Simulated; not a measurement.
# Charge state 0 of V_K-H in KF (Fm-3m)

Wanted: the geometry of V_K-H at charge 0 in KF (Fm-3m), and the states that it brings. We take a cell of 54 host atoms with 1 K taken out and 1 H put in.

Program: an electronic-structure code. Level of theory: plane-wave PAW DFT, PBEsol; relaxation and single points of a defect supercell. Results are calculated unless marked as measured.

## Step 1: The starting structure

The cell holds 54 atoms: 26 K, 27 F and 1 H. Cell: a = 11.262 Å, b = 11.262 Å, c = 11.262 Å, α = 60.0°, β = 60.0°, γ = 60.0°. It derives from KF (space group Fm-3m). Nearest the centre at fractional (0.667, 0.667, 0.333): H54 at 1.65 Å, F28 at 2.65 Å, F34 at 2.65 Å, F32 at 2.65 Å, F44 at 2.65 Å, F46 at 2.65 Å, F50 at 2.65 Å, K13 at 3.75 Å.

The host's dielectric constants go in as inputs: 2.02 for the electrons alone, 6.21 with the ions, from a response run on this crystal (DFPT, PBEsol) at that run's own cell.

The cell's shortest repeat is 11.3 Å.

The total moment is held at 2 μB.

## Step 2: Relaxation, PBEsol

Each atom starts 0.05 Å or so off its site in a random direction: a symmetric start keeps its symmetry, and would miss off-centre moves and Jahn–Teller distortions. Forces are taken at one point at (¼, ¼, ¼). The moment is locked at 2 μB to get this spin state; other moments, where tried, are runs of their own.

A first try with fixed occupations did not converge (159 cycles in all, 4.1 min). This run has a Fermi–Dirac width of 0.01 eV.

q0_M2.relax_smeared/input.yaml

```yaml
crystal:
  lattice:
    - [0.0, 7.9632402, 7.9632402]
    - [7.9632402, 0.0, 7.9632402]
    - [7.9632402, 7.9632402, 0.0]
  atoms:
    - { symbol: K, position: [0.0, 0.0, 0.0] }
    - { symbol: F, position: [0.16666667, 0.16666667, 0.16666667] }
    - { symbol: K, position: [0.0, 0.0, 0.33333333] }
    - { symbol: F, position: [0.16666667, 0.16666667, 0.5] }
    - { symbol: K, position: [0.0, 0.0, 0.66666667] }
    - { symbol: F, position: [0.16666667, 0.16666667, 0.83333333] }
    - { symbol: K, position: [0.0, 0.33333333, 0.0] }
    - { symbol: F, position: [0.16666667, 0.5, 0.16666667] }
    - { symbol: K, position: [0.0, 0.33333333, 0.33333333] }
    - { symbol: F, position: [0.16666667, 0.5, 0.5] }
    - { symbol: K, position: [0.0, 0.33333333, 0.66666667] }
    - { symbol: F, position: [0.16666667, 0.5, 0.83333333] }
    - { symbol: K, position: [0.0, 0.66666667, 0.0] }
    - { symbol: F, position: [0.16666667, 0.83333333, 0.16666667] }
    - { symbol: K, position: [0.0, 0.66666667, 0.33333333] }
    - { symbol: F, position: [0.16666667, 0.83333333, 0.5] }
    - { symbol: K, position: [0.0, 0.66666667, 0.66666667] }
    - { symbol: F, position: [0.16666667, 0.83333333, 0.83333333] }
    - { symbol: K, position: [0.33333333, 0.0, 0.0] }
    - { symbol: F, position: [0.5, 0.16666667, 0.16666667] }
    - { symbol: K, position: [0.33333333, 0.0, 0.33333333] }
    - { symbol: F, position: [0.5, 0.16666667, 0.5] }
    - { symbol: K, position: [0.33333333, 0.0, 0.66666667] }
    - { symbol: F, position: [0.5, 0.16666667, 0.83333333] }
    - { symbol: K, position: [0.33333333, 0.33333333, 0.0] }
    - { symbol: F, position: [0.5, 0.5, 0.16666667] }
    - { symbol: K, position: [0.33333333, 0.33333333, 0.33333333] }
    - { symbol: F, position: [0.5, 0.5, 0.5] }
    - { symbol: K, position: [0.33333333, 0.33333333, 0.66666667] }
    - { symbol: F, position: [0.5, 0.5, 0.83333333] }
    - { symbol: K, position: [0.33333333, 0.66666667, 0.0] }
    - { symbol: F, position: [0.5, 0.83333333, 0.16666667] }
    - { symbol: K, position: [0.33333333, 0.66666667, 0.33333333] }
    - { symbol: F, position: [0.5, 0.83333333, 0.5] }
    - { symbol: K, position: [0.33333333, 0.66666667, 0.66666667] }
    - { symbol: F, position: [0.5, 0.83333333, 0.83333333] }
    - { symbol: K, position: [0.66666667, 0.0, 0.0] }
    - { symbol: F, position: [0.83333333, 0.16666667, 0.16666667] }
    - { symbol: K, position: [0.66666667, 0.0, 0.33333333] }
    - { symbol: F, position: [0.83333333, 0.16666667, 0.5] }
    - { symbol: K, position: [0.66666667, 0.0, 0.66666667] }
    - { symbol: F, position: [0.83333333, 0.16666667, 0.83333333] }
    - { symbol: K, position: [0.66666667, 0.33333333, 0.0] }
    - { symbol: F, position: [0.83333333, 0.5, 0.16666667] }
    - { symbol: K, position: [0.66666667, 0.33333333, 0.33333333] }
    - { symbol: F, position: [0.83333333, 0.5, 0.5] }
    - { symbol: K, position: [0.66666667, 0.33333333, 0.66666667] }
    - { symbol: F, position: [0.83333333, 0.5, 0.83333333] }
    - { symbol: K, position: [0.66666667, 0.66666667, 0.0] }
    - { symbol: F, position: [0.83333333, 0.83333333, 0.16666667] }
    - { symbol: F, position: [0.83333333, 0.83333333, 0.5] }
    - { symbol: K, position: [0.66666667, 0.66666667, 0.66666667] }
    - { symbol: F, position: [0.83333333, 0.83333333, 0.83333333] }
    - { symbol: H, position: [0.562789, 0.562789, 0.437211] }
  host:
    repeats: [3, 3, 3]
    atoms:
      - { symbol: K, position: [0.0, 0.0, 0.0] }
      - { symbol: F, position: [0.5, 0.5, 0.5] }
basis:
  ecutwfc: 420
  xc_grid: 2
hamiltonian:
  xc: pbesol
  pseudopotentials: { kind: paw, paw: { folder: soft_1 }, xc_functional: pbe }
kpoints:
  mp_grid: { grid: [1, 1, 1], shift: [0.25, 0.25, 0.25] }
magnetization:
  spin_polarized: true
  initial_magnetization: 2
  spin_locking: { lock_magnetization: hard }
scf:
  occupations: { method: fermi_dirac, width: 0.01 }
  max_iter: 80
output:
  forces: true
  charged_corrections:
    epsilon: 2.02
    static_epsilon: 6.21
    defect_position: [0.666667, 0.666667, 0.333333]
relax:
  f_tol: 0.02
  max_steps: 80
  random_displacement: { amplitude: 0.05, seed: 6779 }
checkpoint:
  write: "../q0_M2.relax_smeared.run"
  compress: false
  write_wavefunctions: true
  write_every: 100000
```

The run is started by

```console
> dft run input.yaml --threads 4 --pin off --max-ram 7536MiB --backend cpu --events-out ev --progress --plain --runs-dir out
```

Numbers of over 12 decimals in the logs are rounded to 6 here.

Output:

```text
[... repeated set-up lines and file paths are left out, and long positions are rounded to six places ...]
Engine: dft, aarch64-unknown-linux-gnu
Pseudopotentials: kind: paw
Pseudopotential: K, paw, valence charge 9, recommended cutoff 420 eV (normal), soft_1/K.paw
Pseudopotential: F, paw, valence charge 7, recommended cutoff 420 eV (normal), soft_1/F.paw
Pseudopotential: H, paw, valence charge 1, recommended cutoff 420 eV (normal), soft_1/H.paw
Functional definition: PBEsol
  exchange = pbesol_x
  correlation = pbesol_c
Crystal: 54 atoms, lattice volume = 1009.949 Å³
Basis set: ecut = 420 eV, 19795 PW (Γ), exchange–correlation on 160×160×160 points (8 copies of the dense FFT grid, shifted against one another)
Bands: 267, of which v1, the nominal top of the filled ones, is band 212 counted from 1 (211 counted from 0)
Symmetry: 1 space group operations
k-points: 1
Non-local potential: K, projectors of the file, l = 0: 3, l = 1: 2, l = 2: 2
Non-local potential: F, projectors of the file, l = 0: 2, l = 1: 2, l = 2: 1
Non-local potential: H, projectors of the file, l = 0: 2, l = 1: 1
PAW form: soft (Blöchl's): semilocal exchange-correlation on the pseudo side does not see the compensation charge
PAW frozen core: K, regenerated for the run's functional, and the local potential with it (the file was generated under x = pbe(κ = 0.804, μ = 0.219515), c = pbe(β = 0.066725))
PAW frozen core: F, regenerated for the run's functional, and the local potential with it (the file was generated under x = pbe(κ = 0.804, μ = 0.219515), c = pbe(β = 0.066725))
PAW one-centre angular grid: K, 110 points (default); XC on 64 Gauss nodes
PAW one-centre angular grid: F, 110 points (default); XC on 64 Gauss nodes
PAW one-centre angular grid: H, 110 points (default); XC on 64 Gauss nodes
Initial density: superposition of atomic densities (chi_scale 0.1, normalization cell, long waves kept (reshape's long-wave potential 0.32 eV rms))
Starting moments: Σ|m| = 2 μB on 54 of 54 sites
Initial wavefunctions: pseudopotential atomic-orbital guess
Functional: x = pbesol(κ = 0.804, μ = 0.123457), c = pbesol(β = 0.046)
SCF iter   1: F=—  HF=-61200.211481 eV  |F-HF|=—  |Δ(HF+E_count)|=         —  Δρ=1.06e-1 (↑1.04e-1 ↓1.06e-1)  dr2=3.99e2  dr2_m=4.02e-1  M=2.000 μB ∫|m|=2.003 μB  β_m=0.30  ethr=3.10e-3  ⟨swp⟩=7.0  Hψ=2242  notcnv=0  defer=60
preconditioner: auto → Resta (q_TF=auto, 2.361 Å⁻¹)  ε∞=3.3  [insulator: Δε(μ)=0.051 eV  Ē_g=14.832 eV  σ=0.010 eV  W_gap=0.85  n_scr=228 (ndim 8)  ℏωp=22.5 eV  f_vac=0.007  D(μ)=13.50/eV (n_scr^D=58)  ε∞_Penn≈3.3]
spin=Collinear: Resta preconditioning applied to the charge; magnetization (m = ρ↑ − ρ↓) channel mixes plain (no charge-response kernel on spin).
SCF iter   2: F=—  HF=-61115.323873 eV  |F-HF|=—  |Δ(HF+E_count)|=    8.49e1  Δρ=2.71e-2 (↑2.04e-2 ↓2.71e-2)  dr2=3.19e1  dr2_m=6.67e-1  M=2.000 μB ∫|m|=2.012 μB  β_m=0.33  ethr=3.10e-3  ⟨swp⟩=4.0  Hψ=1511  notcnv=0  defer=93
SCF iter   3: F=—  HF=-61109.200542 eV  |F-HF|=—  |Δ(HF+E_count)|=    6.12e0  Δρ=2.94e-2 (↑1.30e-2 ↓2.94e-2)  dr2=1.82e1  dr2_m=1.44e0  M=2.000 μB ∫|m|=2.028 μB  β_m=0.41  ethr=3.10e-3  ⟨swp⟩=4.0  Hψ=1035  notcnv=0  defer=92
SCF iter   4: F=—  HF=-61107.682570 eV  |F-HF|=—  |Δ(HF+E_count)|=    1.52e0  Δρ=2.39e-2 (↑1.04e-2 ↓2.39e-2)  dr2=9.82e0  dr2_m=8.14e-1  M=2.000 μB ∫|m|=2.054 μB  β_m=0.39  ethr=3.10e-3  ⟨swp⟩=3.0  Hψ=1094  notcnv=0  defer=92
SCF iter   5: F=—  HF=-61107.353321 eV  |F-HF|=—  |Δ(HF+E_count)|=   3.29e-1  Δρ=3.18e-2 (↑7.84e-3 ↓3.18e-2)  dr2=1.32e1  dr2_m=1.88e0  M=2.000 μB ∫|m|=2.094 μB  β_m=0.31  ethr=2.32e-3  ⟨swp⟩=4.0  Hψ=1005  notcnv=0  defer=100
SCF iter   6: F=—  HF=-61106.709412 eV  |F-HF|=—  |Δ(HF+E_count)|=   6.44e-1  Δρ=2.79e-2 (↑6.07e-3 ↓2.79e-2)  dr2=9.04e0  dr2_m=1.77e0  M=2.000 μB ∫|m|=2.103 μB  β_m=0.66  ethr=2.32e-3  ⟨swp⟩=2.5  Hψ=905  notcnv=0  defer=100
SCF iter   7: F=—  HF=-61107.015252 eV  |F-HF|=—  |Δ(HF+E_count)|=   3.06e-1  Δρ=2.62e-2 (↑5.98e-3 ↓2.62e-2)  dr2=8.60e0  dr2_m=1.35e0  M=2.000 μB ∫|m|=2.096 μB  β_m=0.52  ethr=2.13e-3  ⟨swp⟩=2.5  Hψ=997  notcnv=0  defer=100
SCF iter   8: F=—  HF=-61107.172412 eV  |F-HF|=—  |Δ(HF+E_count)|=   1.57e-1  Δρ=3.00e-2 (↑3.66e-3 ↓3.00e-2)  dr2=1.09e1  dr2_m=1.85e0  M=2.000 μB ∫|m|=2.102 μB  β_m=0.36  ethr=2.03e-3  ⟨swp⟩=2.5  Hψ=905  notcnv=0  defer=100
SCF iter   9: F=—  HF=-61106.417719 eV  |F-HF|=—  |Δ(HF+E_count)|=   7.55e-1  Δρ=1.55e-2 (↑2.56e-3 ↓1.55e-2)  dr2=3.31e0  dr2_m=5.52e-1  M=2.000 μB ∫|m|=2.081 μB  β_m=0.67  ethr=2.03e-3  ⟨swp⟩=2.5  Hψ=717  notcnv=0  defer=100
SCF iter  10: F=—  HF=-61106.360169 eV  |F-HF|=—  |Δ(HF+E_count)|=   5.75e-2  Δρ=1.61e-2 (↑2.85e-3 ↓1.61e-2)  dr2=3.23e0  dr2_m=5.37e-1  M=2.000 μB ∫|m|=2.051 μB  β_m=0.57  ethr=7.81e-4  ⟨swp⟩=3.0  Hψ=866  notcnv=0  defer=100
SCF iter  11: F=—  HF=-61106.467427 eV  |F-HF|=—  |Δ(HF+E_count)|=   1.07e-1  Δρ=2.41e-2 (↑5.73e-4 ↓2.41e-2)  dr2=6.26e0  dr2_m=1.34e0  M=2.000 μB ∫|m|=2.063 μB  β_m=0.46  ethr=7.62e-4  ⟨swp⟩=2.5  Hψ=524  notcnv=0  defer=100
SCF iter  12: F=—  HF=-61106.314444 eV  |F-HF|=—  |Δ(HF+E_count)|=   1.53e-1  Δρ=1.69e-2 (↑7.85e-4 ↓1.69e-2)  dr2=3.27e0  dr2_m=6.63e-1  M=2.000 μB ∫|m|=2.041 μB  β_m=0.49  ethr=7.62e-4  ⟨swp⟩=1.0  Hψ=434  notcnv=0  defer=100
SCF iter  13: F=—  HF=-61106.315648 eV  |F-HF|=—  |Δ(HF+E_count)|=   1.20e-3  Δρ=1.86e-2 (↑9.35e-4 ↓1.86e-2)  dr2=3.74e0  dr2_m=8.08e-1  M=2.000 μB ∫|m|=2.043 μB  β_m=0.49  ethr=7.62e-4  ⟨swp⟩=2.5  Hψ=628  notcnv=0  defer=96
SCF iter  14: F=—  HF=-61106.300991 eV  |F-HF|=—  |Δ(HF+E_count)|=   1.47e-2  Δρ=1.34e-2 (↑5.00e-4 ↓1.34e-2)  dr2=1.92e0  dr2_m=4.19e-1  M=2.000 μB ∫|m|=2.040 μB  β_m=0.69  ethr=7.62e-4  ⟨swp⟩=1.0  Hψ=438  notcnv=0  defer=96
SCF iter  15: F=—  HF=-61106.302321 eV  |F-HF|=—  |Δ(HF+E_count)|=   1.33e-3  Δρ=8.43e-3 (↑3.70e-4 ↓8.43e-3)  dr2=8.15e-1  dr2_m=1.67e-1  M=2.000 μB ∫|m|=2.036 μB  β_m=0.51  ethr=4.53e-4  ⟨swp⟩=1.0  Hψ=438  notcnv=0  defer=96
SCF iter  16: F=—  HF=-61106.352526 eV  |F-HF|=—  |Δ(HF+E_count)|=   5.02e-2  Δρ=1.96e-2 (↑3.90e-4 ↓1.96e-2)  dr2=4.37e0  dr2_m=8.72e-1  M=2.000 μB ∫|m|=2.049 μB  β_m=0.28  ethr=1.92e-4  ⟨swp⟩=2.0  Hψ=444  notcnv=0  defer=96  recentre
SCF iter  17: F=—  HF=-61106.283071 eV  |F-HF|=—  |Δ(HF+E_count)|=   6.95e-2  Δρ=8.15e-3 (↑2.89e-4 ↓8.15e-3)  dr2=7.38e-1  dr2_m=1.54e-1  M=2.000 μB ∫|m|=2.028 μB  β_m=0.29  ethr=1.92e-4  ⟨swp⟩=1.0  Hψ=438  notcnv=0  defer=96
SCF iter  18: F=—  HF=-61106.282983 eV  |F-HF|=—  |Δ(HF+E_count)|=   8.83e-5  Δρ=8.09e-3 (↑4.05e-4 ↓8.09e-3)  dr2=7.40e-1  dr2_m=1.54e-1  M=2.000 μB ∫|m|=2.031 μB  β_m=0.64  ethr=1.74e-4  ⟨swp⟩=1.5  Hψ=440  notcnv=0  defer=96
[...]
SCF iter   6: F=—  HF=-61107.327319 eV  |F-HF|=—  |Δ(HF+E_count)|=   3.22e-4  Δρ=6.17e-4 (↑1.42e-4 ↓6.17e-4)  dr2=5.16e-3  dr2_m=7.58e-4  M=2.000 μB ∫|m|=2.046 μB  β_m=0.15  ethr=1.38e-6  ⟨swp⟩=1.5  Hψ=488  notcnv=0  defer=98
SCF iter   7: F=—  HF=-61107.327265 eV  |F-HF|=—  |Δ(HF+E_count)|=   5.42e-5  Δρ=7.09e-4 (↑9.19e-5 ↓7.09e-4)  dr2=6.10e-3  dr2_m=1.04e-3  M=2.000 μB ∫|m|=2.047 μB  β_m=0.13  ethr=1.22e-6  ⟨swp⟩=1.5  Hψ=491  notcnv=0  defer=98
SCF iter   8: F=—  HF=-61107.327120 eV  |F-HF|=—  |Δ(HF+E_count)|=   1.45e-4  Δρ=3.90e-4 (↑7.45e-5 ↓3.90e-4)  dr2=1.87e-3  dr2_m=3.01e-4  M=2.000 μB ∫|m|=2.046 μB  β_m=0.15  ethr=1.22e-6  ⟨swp⟩=1.5  Hψ=437  notcnv=0  defer=98
SCF iter   9: F=—  HF=-61107.327061 eV  |F-HF|=—  |Δ(HF+E_count)|=   5.90e-5  Δρ=1.05e-4 (↑4.88e-5 ↓1.05e-4)  dr2=1.51e-4  dr2_m=1.92e-5  M=2.000 μB ∫|m|=2.047 μB  β_m=0.16  ethr=4.41e-7  ⟨swp⟩=1.5  Hψ=438  notcnv=0  defer=98
SCF iter  10: F=—  HF=-61107.327093 eV  |F-HF|=—  |Δ(HF+E_count)|=   3.17e-5  Δρ=7.84e-5 (↑4.04e-5 ↓7.84e-5)  dr2=7.05e-5  dr2_m=1.29e-5  M=2.000 μB ∫|m|=2.047 μB  β_m=0.17  ethr=3.57e-8  ⟨swp⟩=1.5  Hψ=486  notcnv=0  defer=98
SCF iter  11: F=—  HF=-61107.328534 eV  |F-HF|=—  |Δ(HF+E_count)|=   1.44e-3  Δρ=4.60e-5 (↑3.32e-5 ↓4.60e-5)  dr2=3.27e-5  dr2_m=2.75e-6  M=2.000 μB ∫|m|=2.047 μB  β_m=0.20  ethr=1.66e-8  ⟨swp⟩=1.5  Hψ=584  notcnv=0  defer=98
SCF iter  12: F=—  HF=-61107.328542 eV  |F-HF|=—  |Δ(HF+E_count)|=   7.63e-6  Δρ=7.65e-5 (↑1.25e-5 ↓7.65e-5)  dr2=6.86e-5  dr2_m=1.37e-5  M=2.000 μB ∫|m|=2.047 μB  β_m=0.14  ethr=7.72e-9  ⟨swp⟩=2.0  Hψ=520  notcnv=0  defer=98
SCF iter  13: F=—  HF=-61107.328541 eV  |F-HF|=—  |Δ(HF+E_count)|=   5.29e-7  Δρ=4.60e-5 (↑8.75e-6 ↓4.60e-5)  dr2=3.05e-5  dr2_m=4.22e-6  M=2.000 μB ∫|m|=2.047 μB  β_m=0.12  ethr=7.72e-9  ⟨swp⟩=1.0  Hψ=436  notcnv=0  defer=98
SCF iter  14: F=—  HF=-61107.328541 eV  |F-HF|=—  |Δ(HF+E_count)|=   1.27e-7  Δρ=1.51e-5 (↑5.36e-6 ↓1.51e-5)  dr2=3.93e-6  dr2_m=4.78e-7  M=2.000 μB ∫|m|=2.047 μB  β_m=0.10  ethr=7.19e-9  ⟨swp⟩=1.0  Hψ=436  notcnv=0  defer=98
SCF iter  15: F=—  HF=-61107.328541 eV  |F-HF|=—  |Δ(HF+E_count)|=   1.60e-7  Δρ=5.09e-6 (↑4.56e-6 ↓5.09e-6)  dr2=9.92e-7  dr2_m=4.06e-8  M=2.000 μB ∫|m|=2.047 μB  β_m=0.29  ethr=9.28e-10  ⟨swp⟩=1.5  Hψ=439  notcnv=0  defer=98
SCF iter  16: F=—  HF=-61107.328541 eV  |F-HF|=—  |Δ(HF+E_count)|=   1.58e-7  Δρ=1.69e-5 (↑3.20e-6 ↓1.69e-5)  dr2=4.04e-6  dr2_m=5.93e-7  M=2.000 μB ∫|m|=2.047 μB  β_m=0.25  ethr=2.34e-10  ⟨swp⟩=1.5  Hψ=471  notcnv=0  defer=98  recentre
SCF iter  17: F=—  HF=-61107.328541 eV  |F-HF|=—  |Δ(HF+E_count)|=   1.68e-8  Δρ=1.10e-5 (↑2.47e-6 ↓1.10e-5)  dr2=1.67e-6  dr2_m=2.62e-7  M=2.000 μB ∫|m|=2.047 μB  β_m=0.22  ethr=2.34e-10  ⟨swp⟩=2.0  Hψ=446  notcnv=0  defer=98
SCF iter  18: F=—  HF=-61107.328542 eV  |F-HF|=—  |Δ(HF+E_count)|=   5.63e-8  Δρ=1.19e-5 (↑1.51e-6 ↓1.19e-5)  dr2=1.80e-6  dr2_m=3.00e-7  M=2.000 μB ∫|m|=2.047 μB  β_m=0.15  ethr=2.34e-10  ⟨swp⟩=2.0  Hψ=484  notcnv=0  defer=98
SCF iter  19: F=—  HF=-61107.328542 eV  |F-HF|=—  |Δ(HF+E_count)|=   2.51e-8  Δρ=6.39e-6 (↑1.19e-6 ↓6.39e-6)  dr2=5.38e-7  dr2_m=8.68e-8  M=2.000 μB ∫|m|=2.047 μB  β_m=0.11  ethr=2.34e-10  ⟨swp⟩=1.0  Hψ=436  notcnv=0  defer=98
SCF iter  20: F=-61107.328542 eV  HF=-61107.328542 eV  |F-HF|=3.05e-8  |Δ(HF+E_count)|=   5.87e-9  Δρ=1.94e-6 (↑1.32e-6 ↓1.94e-6)  dr2=3.92e-8  dr2_m=5.82e-9  M=2.000 μB ∫|m|=2.047 μB  ethr=2.36e-11  ⟨swp⟩=2.0  Hψ=1141  notcnv=0
SCF 12 converged in 20 iterations: F = -61107.328542 eV  dr2 = 3.92e-8
relax step  12: F+E_penalty+E_count = -61107.32854155 eV  Δ(F+E_penalty+E_count) = -4.730e-4 eV  max|allowed force component| = 5.812e-3 eV/Å  Δτ_max = 0.0079 Å  (20 SCF iters, accepted)
NSCF: frozen V_eff on 1 k-points
the band table was solved once a step of the walk had ended and its energy, with any forces and stress, was formed, with the checks that follow a solve (2143 applications of the Hamiltonian). They found nothing against the state; [...]
SCF converged after 20 iterations
Stability checked in part: among states of this total moment the steps that led to this state did not find it unstable. No probe was made; neither looks for a lower state of another moment (fixed_total_moment; see scf.lower_state_search)
Magnetization: 2.0000 μB (213.0000 up, 211.0000 down)
Absolute magnetization: 2.0468 μB (∫|ρ↑−ρ↓|, with the PAW one-centre terms)
Spin contamination: 0.0014 ħ² per cell (⟨S²⟩ above its minimum at these occupations)
Per-site moments (μB) at R_I (Å): [(0.00122145, 1.030642), (0.029460, 1.095458), (-8.965340121603642e-5, 1.093369), [... 51 left out ...]
Free energy (F): -61107.328542 eV
Harris-Foulkes:  -61107.328542 eV  (|F-HF|=3.05e-8)
Internal energy: -61107.310459 eV  (E = F + TS)
E sigma→0 (E₀):  -61107.319500 eV
Entropy (-TS):   -0.018082 eV (-0.335 meV/atom)
Fermi energy:    1.785515 (↑ 5.060066, ↓ 1.170086) eV
--- Per-component energies (eV) ---
  E_band       = -3353.211564
  E_kinetic    = 11986.631721
  E_local      = -30182.361219  (includes V_loc(G=0)·N_el)
  E_nonlocal   = 2712.346341
  E_hartree    = 10907.368047
  E_xc         = -5560.975563
  E_vxc        = -6957.884430  (∫ρ·V_xc dr)
  E_paw        = -25153.195795  (= ΣΔE_a)
  E_vpaw       = -2726.699317  (= ΣTr[D̂ρ^β])
  E_aug_tail   = 0.018076  (compensation charges beyond the density's cutoff)
  E_ewald      = -25821.093036
  E_core_change = 3.950969  (= ΣΔE_core)
  E_smearing   = -0.018082  (= −TS)
  E_closure    = 0.000000  (closes the sum)
  Σ components = -61107.328542   (vs F -61107.328542, Δ=0.00e0)
--- Forces (eV/Å), atoms counted from 1 ---
  atom   1  K     -0.00070016    -0.00408741     0.00294463
  atom   2  F      0.00084245     0.00026148    -0.00087171
  [... 25 atoms left out ...]
  atom  28  F     -0.00023297    -0.00229413     0.00581157
  [... 3 atoms left out ...]
  atom  32  F      0.00055791     0.00549683    -0.00012189
  atom  33  K      0.00040026    -0.00228288    -0.00056075
  atom  34  F     -0.00529290    -0.00053972    -0.00014749
  [... 9 atoms left out ...]
  atom  44  F      0.00539377     0.00085403     0.00027364
  atom  45  K     -0.00022725     0.00358867    -0.00105493
  atom  46  F     -0.00048340    -0.00505613     0.00003572
  atom  47  K      0.00042294    -0.00329192    -0.00435918
  [... 2 atoms left out ...]
  atom  50  F     -0.00000483     0.00114158    -0.00370316
  [... 3 atoms left out ...]
  atom  54  H      0.00002176    -0.00054051    -0.00063652
  max |Σ_I F_I| component: 2.42e-5 eV/Å
--- Band table (eV) ---
  k-point 0 ↑: bands = ["-24.6510", "-24.6132", "-24.5912", "-24.5869", [... 259 left out ...] "11.8398", "11.8403", "11.8864", "12.0028"]
  k-point 0 ↓: bands = ["-24.6505", "-24.6132", "-24.5909", "-24.5868", [... 259 left out ...] "11.8499", "11.8504", "11.9967", "12.1575"]
--- Relaxed structure (12 steps of the walk, 12 accepted, 0 SCFs on fresh bases) ---
  F+E_penalty+E_count = -61107.32854155 eV   max|allowed force component| = 5.812e-3 eV/Å
  atoms:
    - { symbol: K, position: [0.001110, 0.000402, -1.7543917849822477e-5] }
    - { symbol: F, position: [0.165033, 0.164390, 0.169224] }
    [... 25 atoms left out ...]
    - { symbol: F, position: [0.485833, 0.485114, 0.515214] }
    [... 3 atoms left out ...]
    - { symbol: F, position: [0.485714, 0.843778, 0.156542] }
    - { symbol: K, position: [0.336859, 0.664416, 0.335863] }
    - { symbol: F, position: [0.485706, 0.843675, 0.515090] }
    [... 9 atoms left out ...]
    - { symbol: F, position: [0.844329, 0.485147, 0.156575] }
    - { symbol: K, position: [0.664961, 0.336324, 0.335729] }
    - { symbol: F, position: [0.844275, 0.485138, 0.515020] }
    - { symbol: K, position: [0.665186, 0.336320, 0.663898] }
    [... 2 atoms left out ...]
    - { symbol: F, position: [0.844123, 0.843632, 0.156512] }
    [... 3 atoms left out ...]
    - { symbol: H, position: [0.666071, 0.664496, 0.335732] }
```

Wall time 11 min (4 threads of Arm Neoverse V1, shared host); peak memory 3 GiB; 45 min of CPU time.

[end of part 1 of 2]

[Logs are printed without paths, hosts, clocks, repeated set-up lines and the standing remarks that a program may print on its own settings, such as how far it seeks lower states.]

[Hosts, paths, dates, database ids (printed as entryN), source tags and the programs' standing remarks are cut or masked in the printed files.]

[A defect's name tells the site on which it was built; relaxed atoms can leave that site.]

[For some hosts the program warned that the k-mesh of the response run may be too coarse for force constants and the static dielectric constant; such warnings are not shown here.]
